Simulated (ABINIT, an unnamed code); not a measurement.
# RbCl (Pm-3m): G0W0 with ABINIT, start to end, part 2 of 3

Aim: the G0W0 gap of RbCl (Pm-3m) on LDA, step by step.

ABINIT 10.8.3.22 (patched build); LDA and many-body steps on it, plane waves. Known limits of the many-body steps: not at the basis limit; no spin-orbit coupling; coarse k mesh.

So far. Step 2 (Ground state): The gap is indirect, with the least direct gap 0.10 eV higher.

### 3. Bands along the symmetry lines

Level of this step: DFT, LDA, plane waves, norm-conserving pseudopotentials (ABINIT).

Levels along a band path, at the cheap level, show where the edges lie and whether the meshes to come will hold them.

Contents of run.abi:

```
acell 3*1.0 Angstrom
rprim 
  3.935970510000 0.000000000000 0.000000000000
  0.000000000000 3.935970510000 0.000000000000
  0.000000000000 0.000000000000 3.935970510000
ntypat 2
znucl 37 17
natom 2
typat 1 2
xred 
  0.000000000000 0.000000000000 0.000000000000
  0.500000000000 0.500000000000 0.500000000000
pp_dirpath "pseudos"
pseudos "Rb.upf, Cl.upf"
ecut 24
iscf -2
irdden 1
kptopt 0
nkpt 50
kpt 
  0.00000000 0.00000000 0.00000000
  0.00000000 0.06250000 0.00000000
  0.00000000 0.12500000 0.00000000
  0.00000000 0.18750000 0.00000000
  0.00000000 0.25000000 0.00000000
  0.00000000 0.31250000 0.00000000
  0.00000000 0.37500000 0.00000000
  0.00000000 0.43750000 0.00000000
  0.00000000 0.50000000 0.00000000
  0.06250000 0.50000000 0.00000000
  0.12500000 0.50000000 0.00000000
  0.18750000 0.50000000 0.00000000
  0.25000000 0.50000000 0.00000000
  0.31250000 0.50000000 0.00000000
  0.37500000 0.50000000 0.00000000
  0.43750000 0.50000000 0.00000000
  0.50000000 0.50000000 0.00000000
  0.43750000 0.43750000 0.00000000
  0.37500000 0.37500000 0.00000000
  0.31250000 0.31250000 0.00000000
  0.25000000 0.25000000 0.00000000
  0.18750000 0.18750000 0.00000000
  0.12500000 0.12500000 0.00000000
  0.06250000 0.06250000 0.00000000
  0.00000000 0.00000000 0.00000000
  0.06250000 0.06250000 0.06250000
  0.12500000 0.12500000 0.12500000
  0.18750000 0.18750000 0.18750000
  0.25000000 0.25000000 0.25000000
  0.31250000 0.31250000 0.31250000
  0.37500000 0.37500000 0.37500000
  0.43750000 0.43750000 0.43750000
  0.50000000 0.50000000 0.50000000
  0.43750000 0.50000000 0.43750000
  0.37500000 0.50000000 0.37500000
  0.31250000 0.50000000 0.31250000
  0.25000000 0.50000000 0.25000000
  0.18750000 0.50000000 0.18750000
  0.12500000 0.50000000 0.12500000
  0.06250000 0.50000000 0.06250000
  0.00000000 0.50000000 0.00000000
  0.50000000 0.50000000 0.50000000
  0.50000000 0.50000000 0.43750000
  0.50000000 0.50000000 0.37500000
  0.50000000 0.50000000 0.31250000
  0.50000000 0.50000000 0.25000000
  0.50000000 0.50000000 0.18750000
  0.50000000 0.50000000 0.12500000
  0.50000000 0.50000000 0.06250000
  0.50000000 0.50000000 0.00000000
istwfk *1
nband 15
nbdbuf 2
tolwfr 1e-08
nstep 40
prtwf 0
prtvol 0
indata_prefix "in"
outdata_prefix "out"
tmpdata_prefix "tmp"
```

Launch:

```bash
$ abinit run.abi > log
```

Numbers of over 12 decimals in the logs are rounded to 6 here.

The log of the run:

```text
.Version 10.8.3.22 of ABINIT. v10.8.2 released Aug 2026.

 Symmetries : space group Pm -3 m (#221); Bravais cP (primitive cubic)
[... echo of the input left out ...]
== DATASET  1 ==================================================================
-   mpi_nproc: 1, omp_nthreads: -1 (-1 if OMP is not activated)

--- !DatasetInfo
iteration_state: {dtset: 1, }
dimensions: {natom: 2, nkpt: 50, mband: 15, nsppol: 1, nspinor: 1, nspden: 1, mpw: 2360, }
cutoff_energies: {ecut:  24.0, pawecutdg:  -1.0, }
electrons: {nelect:   1.60000000E+01, charge:   0.00000000E+00, occopt:   1.00000000E+00, tsmear:   1.00000000E-02, }

 Real(R)+Recip(G) space primitive vectors, cartesian coordinates (Bohr,Bohr^-1):
 R(1)=  7.4379063  0.0000000  0.0000000  G(1)=  0.1344464  0.0000000  0.0000000
 R(2)=  0.0000000  7.4379063  0.0000000  G(2)=  0.0000000  0.1344464  0.0000000
 R(3)=  0.0000000  0.0000000  7.4379063  G(3)=  0.0000000  0.0000000  0.1344464
 Unit cell volume ucvol=  4.1148320E+02 bohr^3
 Angles (23,13,12)=  9.00000000E+01  9.00000000E+01  9.00000000E+01 degrees

 getcut: wavevector=  0.0000  0.0000  0.0000  ngfft=  36  36  36
         ecut(hartree)=     24.000   => boxcut(ratio)=   2.19473

--- Pseudopotential description ------------------------------------------------
- Rb Generated using ONCVPSP code by D. R. Hamann
- 37.00000   9.00000  180309                  znucl, zion, pspdat
12 -1012 2 -1 2226                            pspcod,pspxc,lmax,lloc,mmax
     nproj     2     2     2
  pspatm : epsatm=   34.43095479
         --- l  ekb(1:nproj) -->
             0    9.016699   -0.508289
             1    3.217695   -0.387021
             2    1.152608   -1.054299
 pspatm: atomic psp has been read  and splines computed

- Cl Generated using ONCVPSP code by D. R. Hamann
- 17.00000   7.00000  180309                  znucl, zion, pspdat
12 -1012 2 -1 1016                            pspcod,pspxc,lmax,lloc,mmax
     nproj     2     2     2
  pspatm : epsatm=    8.88507506
         --- l  ekb(1:nproj) -->
[...]
pspatm: atomic psp has been read  and splines computed

--------------------------------------------------------------------------------

================================================================================
 prteigrs : about to open file out_EIG
 Non-SCF case, kpt    1 (  0.00000  0.00000  0.00000), residuals and eigenvalues=
  3.44E-09  5.44E-09  3.95E-09  4.96E-09  6.76E-09  2.91E-09  8.15E-09  8.79E-09
  3.43E-09  5.16E-09  9.38E-09  7.12E-09  3.26E-09  8.21E-08  1.48E-07
 -9.1673E-01 -4.6998E-01 -3.2537E-01 -3.2537E-01 -3.2537E-01 -2.0484E-02
 -2.0484E-02 -2.0484E-02  1.4930E-01  2.0090E-01  2.0090E-01  3.8104E-01
[...]
Non-SCF case, kpt    2 (  0.00000  0.06250  0.00000), residuals and eigenvalues=
  9.84E-09  3.99E-09  4.21E-09  5.34E-09  8.85E-09  4.30E-09  2.94E-09  6.48E-09
[...]
7.55E-09  5.11E-09  5.16E-09  5.74E-09  9.93E-09  3.98E-09  2.48E-09  4.26E-09
  7.19E-09  5.72E-09  8.39E-09  5.79E-09  3.99E-09  9.96E-09  4.59E-06
[...]
Non-SCF case, kpt   49 (  0.50000  0.50000  0.06250), residuals and eigenvalues=
[...]
Non-SCF case, kpt   50 (  0.50000  0.50000  0.00000), residuals and eigenvalues=
[...]
-9.1412E-01 -4.6255E-01 -3.4285E-01 -3.4285E-01 -3.2074E-01 -4.8681E-02
 -4.8681E-02 -1.6934E-02  1.9759E-01  2.2701E-01  3.0052E-01  3.0052E-01
[...]
--- !ResultsGS
iteration_state: {dtset: 1, }
comment   : Summary of ground state results
lattice_vectors:
- [  7.4379063,   0.0000000,   0.0000000, ]
- [  0.0000000,   7.4379063,   0.0000000, ]
- [  0.0000000,   0.0000000,   7.4379063, ]
lattice_lengths: [   7.43791,    7.43791,    7.43791, ]
lattice_angles: [ 90.000,  90.000,  90.000, ] # degrees, (23, 13, 12)
lattice_volume:   4.1148320E+02
convergence: {deltae:  0.000E+00, res2:  0.000E+00, residm:  9.989E-09, diffor:  0.000E+00, }
etotal    :  -4.36502463E+01
entropy   :   0.00000000E+00
fermie    :  -1.69342842E-02
cartesian_stress_tensor: null
pressure_GPa: null
xred      :
- [  0.0000E+00,   0.0000E+00,   0.0000E+00, Rb]
- [  5.0000E-01,   5.0000E-01,   5.0000E-01, Cl]
cartesian_forces: null
force_length_stats: {min: null, max: null, mean: null, }

 Integrated electronic density in atomic spheres:
 ------------------------------------------------
 Atom  Sphere_radius  Integrated_density
[...]
================================================================================

 ----iterations are completed or convergence reached----

 Mean square residual over all n,k,spin=   59.655E-10; max=  99.891E-10
 reduced coordinates (array xred) for    2 atoms
       0.000000000000      0.000000000000      0.000000000000
       0.500000000000      0.500000000000      0.500000000000

 cartesian coordinates (angstrom) at end:
    1      0.000000     0.000000     0.000000
    2      1.967985     1.967985     1.967985
 length scales=  1.889726125908  1.889726125908  1.889726125908 bohr
              =  1.000000000000  1.000000000000  1.000000000000 angstroms
 prteigrs : about to open file out_EIG
 Eigenvalues (hartree) for nkpt=  50  k points:
 kpt#   1, nband= 15, wtk=  1.00000, kpt=  0.0000  0.0000  0.0000 (reduced coord)
[...]
kpt#   2, nband= 15, wtk=  1.00000, kpt=  0.0000  0.0625  0.0000 (reduced coord)
[...]
kpt#   3, nband= 15, wtk=  1.00000, kpt=  0.0000  0.1250  0.0000 (reduced coord)
[...]
kpt#  49, nband= 15, wtk=  1.00000, kpt=  0.5000  0.5000  0.0625 (reduced coord)
  -0.91407   -0.46239   -0.34267   -0.34267   -0.32144   -0.04926   -0.04926   -0.01919
   0.20100    0.23108    0.30048    0.30048    0.40083    0.40083    0.45974
 kpt#  50, nband= 15, wtk=  1.00000, kpt=  0.5000  0.5000  0.0000 (reduced coord)
  -0.91412   -0.46255   -0.34285   -0.34285   -0.32074   -0.04868   -0.04868   -0.01693
   0.19759    0.22701    0.30052    0.30052    0.40279    0.40279    0.45721

== END DATASET(S) ==============================================================
================================================================================

 -outvars: echo values of variables after computation  --------
            nband          15
             nkpt          50
          spgroup         221
 [... the other variables as echoed above ...]

 Calculation completed.
```

Numbers from this step:

```
gap                        : 4.523 eV
k of the valence top       : 0.5, 0.5, 0
k of the conduction bottom : 0, 0, 0
least direct gap           : 4.620 eV
```

The gap is 4.523 eV, as in the run before at this level.

The electronic bands at the labelled points (eV, zero at the top of the highest filled band; v1 is the highest filled band, c1 the lowest empty one):

```csv
point,v4,v3,v2,v1,c1,c2,c3,c4
Γ,-8.39,-0.10,-0.10,-0.10,4.52,5.93,5.93,10.83
halfway,-8.36,-0.96,-0.15,-0.15,5.87,6.42,7.15,10.53
X,-8.32,-1.61,-0.21,-0.21,7.29,7.81,7.97,9.49
halfway,-8.29,-1.24,-0.57,-0.11,6.63,7.29,8.85,9.41
M,-8.27,-0.86,-0.86,0.00,5.84,6.64,8.64,8.64
halfway,-8.32,-0.95,-0.55,-0.13,6.37,6.96,8.04,9.51
Γ,-8.39,-0.10,-0.10,-0.10,4.52,5.93,5.93,10.83
halfway,-8.50,-0.73,-0.67,-0.67,7.37,8.08,8.08,8.65
R,-8.73,-1.27,-1.27,-1.27,9.31,9.31,9.31,9.53
halfway,-8.53,-1.14,-0.79,-0.48,7.45,7.85,8.09,9.24
X,-8.32,-1.61,-0.21,-0.21,7.29,7.81,7.97,9.49
jump to R,-8.73,-1.27,-1.27,-1.27,9.31,9.31,9.31,9.53
halfway,-8.51,-1.07,-1.07,-0.71,7.20,8.06,8.71,8.71
M,-8.27,-0.86,-0.86,0.00,5.84,6.64,8.64,8.64
```

The electronic bands as a text plot (rows in eV, shown from -8.0 to 9.3 only):

```
    8.9 |           ++++++++            ++ +++  ++  ++++  +++++++
    8.2 |     ++++++        ++          +++++    ++++ ++++ +++
    7.5 |   ++ ++++++      +  +       ++++        ++++++++   ++
    6.7 |  ++++    +++++++++++++     +++                      +++
    6.0 |++++        ++++++ +++++++++                          ++
    5.3 |  +                   +     +
    4.6 |++                     +++++
    3.9 |
    3.1 |
    2.4 |
    1.7 |
    1.0 |
    0.3 |            ******                                     *
   -0.5 |*************    *****************       ********   ***
   -1.2 |   ***   ************            **************  *******
   -1.9 |      ***                                      **
   -2.6 |
   -3.3 |
   -4.0 |
   -4.8 |
   -5.5 |
   -6.2 |
   -6.9 |
   -7.6 |
         Γ      X      M          Γ            R        X|R     M
```

### 4. Empty states on the mesh, 2×2×2 mesh, 41 bands

The sums over transitions need many empty states on a uniform mesh; this step solves for them.

Contents of run.abi:

```
acell 3*1.0 Angstrom
rprim 
  3.935970510000 0.000000000000 0.000000000000
  0.000000000000 3.935970510000 0.000000000000
  0.000000000000 0.000000000000 3.935970510000
ntypat 2
znucl 37 17
natom 2
typat 1 2
xred 
  0.000000000000 0.000000000000 0.000000000000
  0.500000000000 0.500000000000 0.500000000000
pp_dirpath "pseudos"
pseudos "Rb.upf, Cl.upf"
ecut 24
ngkpt 2 2 2
nshiftk 1
shiftk 0 0 0
kptopt 1
chksymbreak 0
iscf -2
irdden 1
istwfk *1
nband 41
nbdbuf 4
tolwfr 1e-09
nstep 60
prtvol 0
indata_prefix "in"
outdata_prefix "out"
tmpdata_prefix "tmp"
```

Launch:

```bash
$ abinit run.abi > log
```

The log of the run:

```text
.Version 10.8.3.22 of ABINIT. v10.8.2 released Aug 2026.

 Symmetries : space group Pm -3 m (#221); Bravais cP (primitive cubic)
[... echo of the input left out ...]
== DATASET  1 ==================================================================
-   mpi_nproc: 1, omp_nthreads: -1 (-1 if OMP is not activated)

--- !DatasetInfo
iteration_state: {dtset: 1, }
dimensions: {natom: 2, nkpt: 4, mband: 41, nsppol: 1, nspinor: 1, nspden: 1, mpw: 2360, }
cutoff_energies: {ecut:  24.0, pawecutdg:  -1.0, }
electrons: {nelect:   1.60000000E+01, charge:   0.00000000E+00, occopt:   1.00000000E+00, tsmear:   1.00000000E-02, }

 Real(R)+Recip(G) space primitive vectors, cartesian coordinates (Bohr,Bohr^-1):
 R(1)=  7.4379063  0.0000000  0.0000000  G(1)=  0.1344464  0.0000000  0.0000000
 R(2)=  0.0000000  7.4379063  0.0000000  G(2)=  0.0000000  0.1344464  0.0000000
 R(3)=  0.0000000  0.0000000  7.4379063  G(3)=  0.0000000  0.0000000  0.1344464
 Unit cell volume ucvol=  4.1148320E+02 bohr^3
 Angles (23,13,12)=  9.00000000E+01  9.00000000E+01  9.00000000E+01 degrees

 getcut: wavevector=  0.0000  0.0000  0.0000  ngfft=  36  36  36
         ecut(hartree)=     24.000   => boxcut(ratio)=   2.19473

--- Pseudopotential description ------------------------------------------------
- Rb Generated using ONCVPSP code by D. R. Hamann
- 37.00000   9.00000  180309                  znucl, zion, pspdat
12 -1012 2 -1 2226                            pspcod,pspxc,lmax,lloc,mmax
     nproj     2     2     2
  pspatm : epsatm=   34.43095479
         --- l  ekb(1:nproj) -->
             0    9.016699   -0.508289
             1    3.217695   -0.387021
             2    1.152608   -1.054299
 pspatm: atomic psp has been read  and splines computed

- Cl Generated using ONCVPSP code by D. R. Hamann
- 17.00000   7.00000  180309                  znucl, zion, pspdat
12 -1012 2 -1 1016                            pspcod,pspxc,lmax,lloc,mmax
     nproj     2     2     2
  pspatm : epsatm=    8.88507506
         --- l  ekb(1:nproj) -->
[...]
pspatm: atomic psp has been read  and splines computed

--------------------------------------------------------------------------------

================================================================================
 prteigrs : about to open file out_EIG
 Non-SCF case, kpt    1 (  0.00000  0.00000  0.00000), residuals and eigenvalues=
  6.10E-10  5.89E-10  1.28E-10  2.83E-10  5.52E-10  2.29E-10  2.72E-10  7.43E-10
  9.59E-10  2.54E-10  9.09E-10  3.09E-10  6.73E-10  9.46E-10  2.92E-10  8.92E-10
  1.21E-10  1.50E-10  3.08E-10  1.98E-10  8.06E-10  8.49E-10  2.93E-10  3.57E-10
[...]
7.74E-07
 -9.1673E-01 -4.6998E-01 -3.2537E-01 -3.2537E-01 -3.2537E-01 -2.0484E-02
 -2.0484E-02 -2.0484E-02  1.4930E-01  2.0090E-01  2.0090E-01  3.8104E-01
  3.8104E-01  3.8104E-01  4.8565E-01  4.8565E-01  5.6385E-01  5.6385E-01
  5.6385E-01  6.1827E-01  6.1827E-01  6.1827E-01  6.2022E-01  6.2022E-01
  6.2022E-01  7.9812E-01  8.7473E-01  9.5776E-01  9.5776E-01  9.8443E-01
  9.8443E-01  1.0357E+00  1.0357E+00  1.0357E+00  1.2289E+00  1.2289E+00
  1.2289E+00  1.2364E+00  1.2663E+00  1.2663E+00  1.2663E+00
 prteigrs : prtvol=0 or 1, do not print more k-points.

--- !ResultsGS
iteration_state: {dtset: 1, }
comment   : Summary of ground state results
lattice_vectors:
- [  7.4379063,   0.0000000,   0.0000000, ]
- [  0.0000000,   7.4379063,   0.0000000, ]
- [  0.0000000,   0.0000000,   7.4379063, ]
lattice_lengths: [   7.43791,    7.43791,    7.43791, ]
lattice_angles: [ 90.000,  90.000,  90.000, ] # degrees, (23, 13, 12)
lattice_volume:   4.1148320E+02
convergence: {deltae:  0.000E+00, res2:  0.000E+00, residm:  9.587E-10, diffor:  0.000E+00, }
etotal    :  -4.36502463E+01
entropy   :   0.00000000E+00
fermie    :  -1.69342842E-02
cartesian_stress_tensor: null
pressure_GPa: null
xred      :
- [  0.0000E+00,   0.0000E+00,   0.0000E+00, Rb]
- [  5.0000E-01,   5.0000E-01,   5.0000E-01, Cl]
cartesian_forces: null
force_length_stats: {min: null, max: null, mean: null, }

 Integrated electronic density in atomic spheres:
 ------------------------------------------------
 Atom  Sphere_radius  Integrated_density
[...]
================================================================================

 ----iterations are completed or convergence reached----

 Mean square residual over all n,k,spin=   52.255E-11; max=  95.872E-11
 reduced coordinates (array xred) for    2 atoms
       0.000000000000      0.000000000000      0.000000000000
       0.500000000000      0.500000000000      0.500000000000

 cartesian coordinates (angstrom) at end:
    1      0.000000     0.000000     0.000000
    2      1.967985     1.967985     1.967985
 length scales=  1.889726125908  1.889726125908  1.889726125908 bohr
              =  1.000000000000  1.000000000000  1.000000000000 angstroms
 prteigrs : about to open file out_EIG
 Eigenvalues (hartree) for nkpt=   4  k points:
 kpt#   1, nband= 41, wtk=  0.12500, kpt=  0.0000  0.0000  0.0000 (reduced coord)
[...]
0.62022    0.79812    0.87473    0.95776    0.95776    0.98443    0.98443    1.03566
   1.03566    1.03566    1.22893    1.22893    1.22893    1.23643    1.26632    1.26632
   1.26632
 prteigrs : prtvol=0 or 1, do not print more k-points.

== END DATASET(S) ==============================================================
================================================================================

 -outvars: echo values of variables after computation  --------
            nband          41
             nkpt           4
          spgroup         221
 [... the other variables as echoed above ...]

 Calculation completed.
```

This step gave:

| Item | Value |
| --- | --- |
| gap | 4.523 eV |
| k of the valence top | 0.5, 0.5, 0 |
| k of the conduction bottom | 0, 0, 0 |
| least direct gap | 4.620 eV |
| k points computed | 4 |
| lowest point of the top converged band, above the valence top | 29.08 eV |

On this mesh the gap is 4.523 eV.

### 5. Screening, 2×2×2 mesh, 37 bands, screening to 98 eV

The RPA dielectric matrix is built and inverted for each q.

This step: RPA screening on LDA, plane waves, norm-conserving pseudopotentials.

Edit run.abi of step 4 so:

```diff
@@ -20,10 +20,11 @@
 chksymbreak 0
-iscf -2
-irdden 1
 istwfk *1
-nband 41
-nbdbuf 4
-tolwfr 1e-09
-nstep 60
-prtvol 0
+occopt 1
+irdwfk 1
+optdriver 3
+nband 37
+ecuteps 3.6
+inclvkb 2
+awtr 1
+symchi 1
 indata_prefix "in"
```

Launch:

```bash
$ abinit run.abi > log
```

The log of the run:

```text
.Version 10.8.3.22 of ABINIT. v10.8.2 released Aug 2026.

 Symmetries : space group Pm -3 m (#221); Bravais cP (primitive cubic)
[... echo of the input left out ...]
== DATASET  1 ==================================================================
-   mpi_nproc: 1, omp_nthreads: -1 (-1 if OMP is not activated)

--- !DatasetInfo
iteration_state: {dtset: 1, }
dimensions: {natom: 2, nkpt: 4, mband: 37, nsppol: 1, nspinor: 1, nspden: 1, mpw: 2360, }
cutoff_energies: {ecut:  24.0, pawecutdg:  -1.0, }
electrons: {nelect:   1.60000000E+01, charge:   0.00000000E+00, occopt:   1.00000000E+00, tsmear:   1.00000000E-02, }

 SCREENING: Calculation of the susceptibility and dielectric matrices

 Based on a program developped by R.W. Godby, V. Olevano, G. Onida, and L. Reining.
 Incorporated in ABINIT by V. Olevano, G.-M. Rignanese, and M. Torrent.
.Using double precision arithmetic ; gwpc =  8

[... cell and pseudopotentials left out ...]
--------------------------------------------------------------------------------

 ==== K-mesh for the wavefunctions ====
 Number of points in the irreducible wedge :     4
[... list of points left out ...]
 Together with 48 symmetry operations and time-reversal symmetry
 yields     8 points in the full Brillouin Zone.

 ==== Q-mesh for the screening function ====
 Number of points in the irreducible wedge :     4
[... list of points left out ...]
 Together with 48 symmetry operations and time-reversal symmetry
 yields     8 points in the full Brillouin Zone.

 setmesh: FFT mesh size selected  =    24x   24x   24
          total number of points  =        13824

 vcoul_init : cutoff-mode = AUXILIARY_FUNCTION
 q-points for optical limit:   1
     1)      0.000010    0.000020    0.000030

- screening: taking advantage of time-reversal symmetry
- Maximum band index for partially occupied states nbvw = 8
- Remaining bands to be divided among processors   nbcw = 29
- Number of bands treated by each node ~29

 Number of electrons calculated from density =   16.0000; Expected =   16.0000
 average of density, n =  0.038884
 r_s =    1.8311
 omega_plasma =   19.0213 [eV]

 calculating chi0 at frequencies [eV] :
  1    0.000000E+00    0.000000E+00
  2    0.000000E+00    1.902127E+01

--------------------------------------------------------------------------------
  q-point number  1        q = ( 0.000000, 0.000000, 0.000000) [r.l.u.]
--------------------------------------------------------------------------------
[... chi0 elements left out ...]
 For q-point:  0.000010 0.000020 0.000030
  dielectric constant =   3.0886
  dielectric constant without local fields =   3.5778

  Average fulfillment of the sum rule on Im[epsilon] for q-point    1 :     51.29  [%]
[... wings left out ...]
  q-point number  2        q = ( 0.500000, 0.000000, 0.000000) [r.l.u.]
--------------------------------------------------------------------------------
[... chi0 elements left out ...]
  Average fulfillment of the sum rule on Im[epsilon] for q-point    2 :     66.45  [%]

 [... 2 further q-points ...]
```

Numbers from this step:

* ε∞ with local fields, on this mesh, along the program's q direction: 3.089
* the same without local fields: 3.578
* plasma frequency: 19.02 eV
* plane waves in the screening matrix: 147

Local fields lower ε∞ by 14 %. On a Γ-centred mesh this coarse the value itself is usually too large, while a short band sum pulls it down.

(Continued in part 3 of 3.)

[Paths, hosts, dates, memory and timing lines, banners, echoed tables and standing remarks are left out of the program output.]

[Logs are printed without paths, hosts, clocks, repeated set-up lines and the standing remarks that a program may print on its own settings, such as how far it seeks lower states.]

[Runs of the session that timed out or met a known fault of the program may be left out.]

[Hosts, paths, dates, database ids (printed as entryN), source tags and the programs' standing remarks are cut or masked in the printed files.]

[G0W0 gaps are taken among the corrected bands and points alone; a level outside them can change the order at an edge.]

[Where the unnamed code stands beside ABINIT at settings called matched, ABINIT's density can come from a denser mesh and the files from another edition; pairs whose starting gaps differed by over 0.03 eV were left out, so agreement reads better than it is.]
